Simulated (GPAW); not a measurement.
## BP: plasmons and their dispersion

Aim: the loss function of BP against energy and momentum transfer, as electron energy-loss or inelastic X-ray scattering sees it.

Method: DFT, LDA, plane-wave PAW (GPAW data sets), scalar-relativistic, RPA, finite momentum transfer, in GPAW 26.7.0.

This is a report of a sequence of runs, with most program output left out.

### 1. The structure

It takes space group F-43m (No. 216, cubic). The conventional cell has a = 4.538 Å, b = 4.538 Å, c = 4.538 Å, α = 90.00°, β = 90.00°, γ = 90.00°. P has 4 B at 1.97 Å nearest. B has 4 P at 1.97 Å nearest. Farther neighbours are not listed.

Coordinates:

```cif
data_structure
_symmetry_space_group_name_H-M 'F-43m'
_symmetry_Int_Tables_number 216
_cell_length_a 4.5380
_cell_length_b 4.5380
_cell_length_c 4.5380
_cell_angle_alpha 90.000
_cell_angle_beta 90.000
_cell_angle_gamma 90.000
_cell_volume 93.45
loop_
_atom_site_label
_atom_site_type_symbol
_atom_site_symmetry_multiplicity
_atom_site_Wyckoff_symbol
_atom_site_fract_x
_atom_site_fract_y
_atom_site_fract_z
_atom_site_occupancy
P1 P 4 c 0.25000 0.25000 0.25000 1
B1 B 4 a 0.00000 0.00000 0.00000 1
```

### 2. Ground state

First the ground state: is it a metal or has it a gap?

This step: DFT, LDA, plane-wave PAW (GPAW data sets), scalar-relativistic, ground state (GPAW 26.7.0).

gs.py

```python
from ase import Atoms
from ase.dft.bandgap import bandgap
from gpaw import GPAW, PW, FermiDirac

atoms = Atoms(['P', 'B'],
              cell=[[0.000000000000, 2.269000000000, 2.269000000000],
                    [2.269000000000, 0.000000000000, 2.269000000000],
                    [2.269000000000, 2.269000000000, 0.000000000000]],
              scaled_positions=[[0.750000000000, 0.750000000000, 0.750000000000],
                                [0.000000000000, 0.000000000000, 0.000000000000]],
              pbc=[True, True, True])
atoms.calc = GPAW(mode=PW(450), xc='LDA', kpts={'size': (8, 8, 8), 'gamma': True},
                  occupations=FermiDirac(0.05), maxiter=150, txt='gs.txt')
print('energy (eV)', atoms.get_potential_energy())
print('Fermi level (eV)', atoms.calc.get_fermi_level())
print('valence electrons', atoms.calc.get_number_of_electrons())
print('gap (eV)', bandgap(atoms.calc, output=None)[0])
print('direct gap (eV)', bandgap(atoms.calc, direct=True, output=None)[0])
atoms.calc.write('gs.gpw')
```

Started as:

```sh
OMP_NUM_THREADS=1 python gs.py
```

The job ended after 3.2 s (1 thread of Arm Neoverse V1, shared host; peak memory 0.12 GiB).

Numbers from this step:

```
energy                 : -14.34 eV
Fermi energy           : 8.593 eV
gap on the k-mesh      : 1.219 eV
direct gap on the mesh : 3.379 eV
electrons              : 8
```

There is a gap, 1.22 eV on this mesh (points off the mesh can give less).

### 3. Bands for the response

At the fixed density, many empty bands are solved on the mesh of the response, since the spectrum sums over them.

This step: DFT, LDA, plane-wave PAW (GPAW data sets), scalar-relativistic, bands at fixed density (GPAW 26.7.0).

nscf.py

```python
from ase.dft.bandgap import bandgap
from gpaw import GPAW, FermiDirac

calc = GPAW('gs.gpw').fixed_density(kpts={'size': (16, 16, 16), 'gamma': True}, nbands=25, convergence={'bands': 19},
                                    occupations=FermiDirac(0.001), txt='nscf.txt')
print('gap (eV)', bandgap(calc, output=None)[0])
print('direct gap (eV)', bandgap(calc, direct=True, output=None)[0])
print('top band over the Fermi level (eV)', min(calc.get_eigenvalues(kpt=k)[18] for k in range(len(calc.get_ibz_k_points()))) - calc.get_fermi_level())
calc.write('full.gpw', mode='all')
```

Started as:

```sh
OMP_NUM_THREADS=1 python nscf.py
```

Wall time 24 s (1 thread); peak memory 0.17 GiB.

This step gave:

```
gap on the k-mesh : 1.200 eV
```

### 4. Loss at finite momentum

At finite momentum transfer the loss function −Im 1/ε shows plasmons and single-particle transitions.

This step: DFT, LDA, plane-wave PAW (GPAW data sets), scalar-relativistic, RPA, finite momentum transfer (GPAW 26.7.0).

eels.py

```python
import numpy as np
from gpaw.response.df import DielectricFunction

df = DielectricFunction('full.gpw', frequencies={'type': 'nonlinear', 'domega0': 0.03, 'omega2': 8},
                        ecut=30,
                        eta=0.1,
                        nbands=19,
                        txt='df.txt')
for i, q_c in enumerate([[0.0625000000, 0.0000000000, 0.0000000000], [0.1875000000, 0.0000000000, 0.0000000000], [0.3125000000, 0.0000000000, 0.0000000000], [0.5000000000, 0.0000000000, 0.0000000000], [0.7500000000, 0.0000000000, 0.0000000000], [1.0000000000, 0.0000000000, 0.0000000000]]):
    df.get_eels_spectrum(xc='RPA', q_c=np.array(q_c), filename=f'eels_{i}.csv')
```

Started as:

```sh
OMP_NUM_THREADS=1 python eels.py
```

Run time: 29 s. Hardware: 1 thread; peak memory 0.2 GiB.

Read-outs, printed or worked out from the files:

| Item | Value |
| --- | --- |
| centre of weight of the strongest loss peak in the window | 23.21 eV |

The loss function −Im 1/ε(q,E) has structure finer than the step of the table below, so its rows give means over 2 eV, whole bins alone (the curve runs from 0 to 28.5 eV). Peaks (eV: height): q = 0.15 Å⁻¹ 23.7: 5.52; q = 0.45 Å⁻¹ 23.2: 6.04; q = 0.75 Å⁻¹ 23.7: 4.86; q = 1.20 Å⁻¹ 25.0: 2.32; q = 1.80 Å⁻¹ 27.6: 0.968.

The momentum lies along (-0.58, 0.58, 0.58); shown as far as the bands summed reach, 29 eV. Table of loss function −Im 1/ε(q,E) by energy loss; means over each step:

```csv
energy loss (eV),q = 0.15 Å⁻¹,q = 0.45 Å⁻¹,q = 0.75 Å⁻¹,q = 1.20 Å⁻¹,q = 1.80 Å⁻¹
2,0.00139,0.00192,0.00173,9.7e-4,7.3e-4
4,0.0157,0.0151,0.0125,0.0115,0.00710
6,0.0378,0.0313,0.0331,0.0342,0.0339
8,0.0871,0.0648,0.0503,0.0516,0.0685
10,0.139,0.123,0.0985,0.0937,0.119
12,0.224,0.218,0.189,0.149,0.157
14,0.359,0.313,0.306,0.221,0.195
16,0.583,0.497,0.446,0.399,0.264
18,1.21,0.892,0.646,0.484,0.414
20,2.33,1.74,1.07,0.693,0.508
22,3.27,3.41,2.29,1.20,0.559
24,3.90,4.06,4.02,2.02,0.628
26,0.970,1.25,1.98,2.06,0.749
```

### 5. What came out

```
centre of weight of the strongest loss peak in the window (loss at finite momentum, q = 0.15 per Å) : 23.2 eV
```

In words: At q = 0.15 Å⁻¹ the loss function has distinct maxima near 19.9 eV, 21.8 eV and 23.7 eV. Loss at finite momentum: the centre of weight of the main loss peak, taken over the points above half height, moves from 23.2 eV at q = 0.15 Å⁻¹ to 23.7 eV at 0.75 Å⁻¹. Heights and fine structure depend on the k-mesh and the broadening typed. The window ends at 29 eV, and stronger loss can lie above it. Excitons are missing, and the LDA gap sets the onset of loss too low as a rule.

[Machine, clock and banner lines and Python warnings are left out of the logs.]

[Logs are printed without paths, hosts, clocks, repeated set-up lines and the standing remarks that a program may print on its own settings, such as how far it seeks lower states.]

[Hosts, paths, dates, database ids (printed as entryN), source tags and the programs' standing remarks are cut or masked in the printed files.]
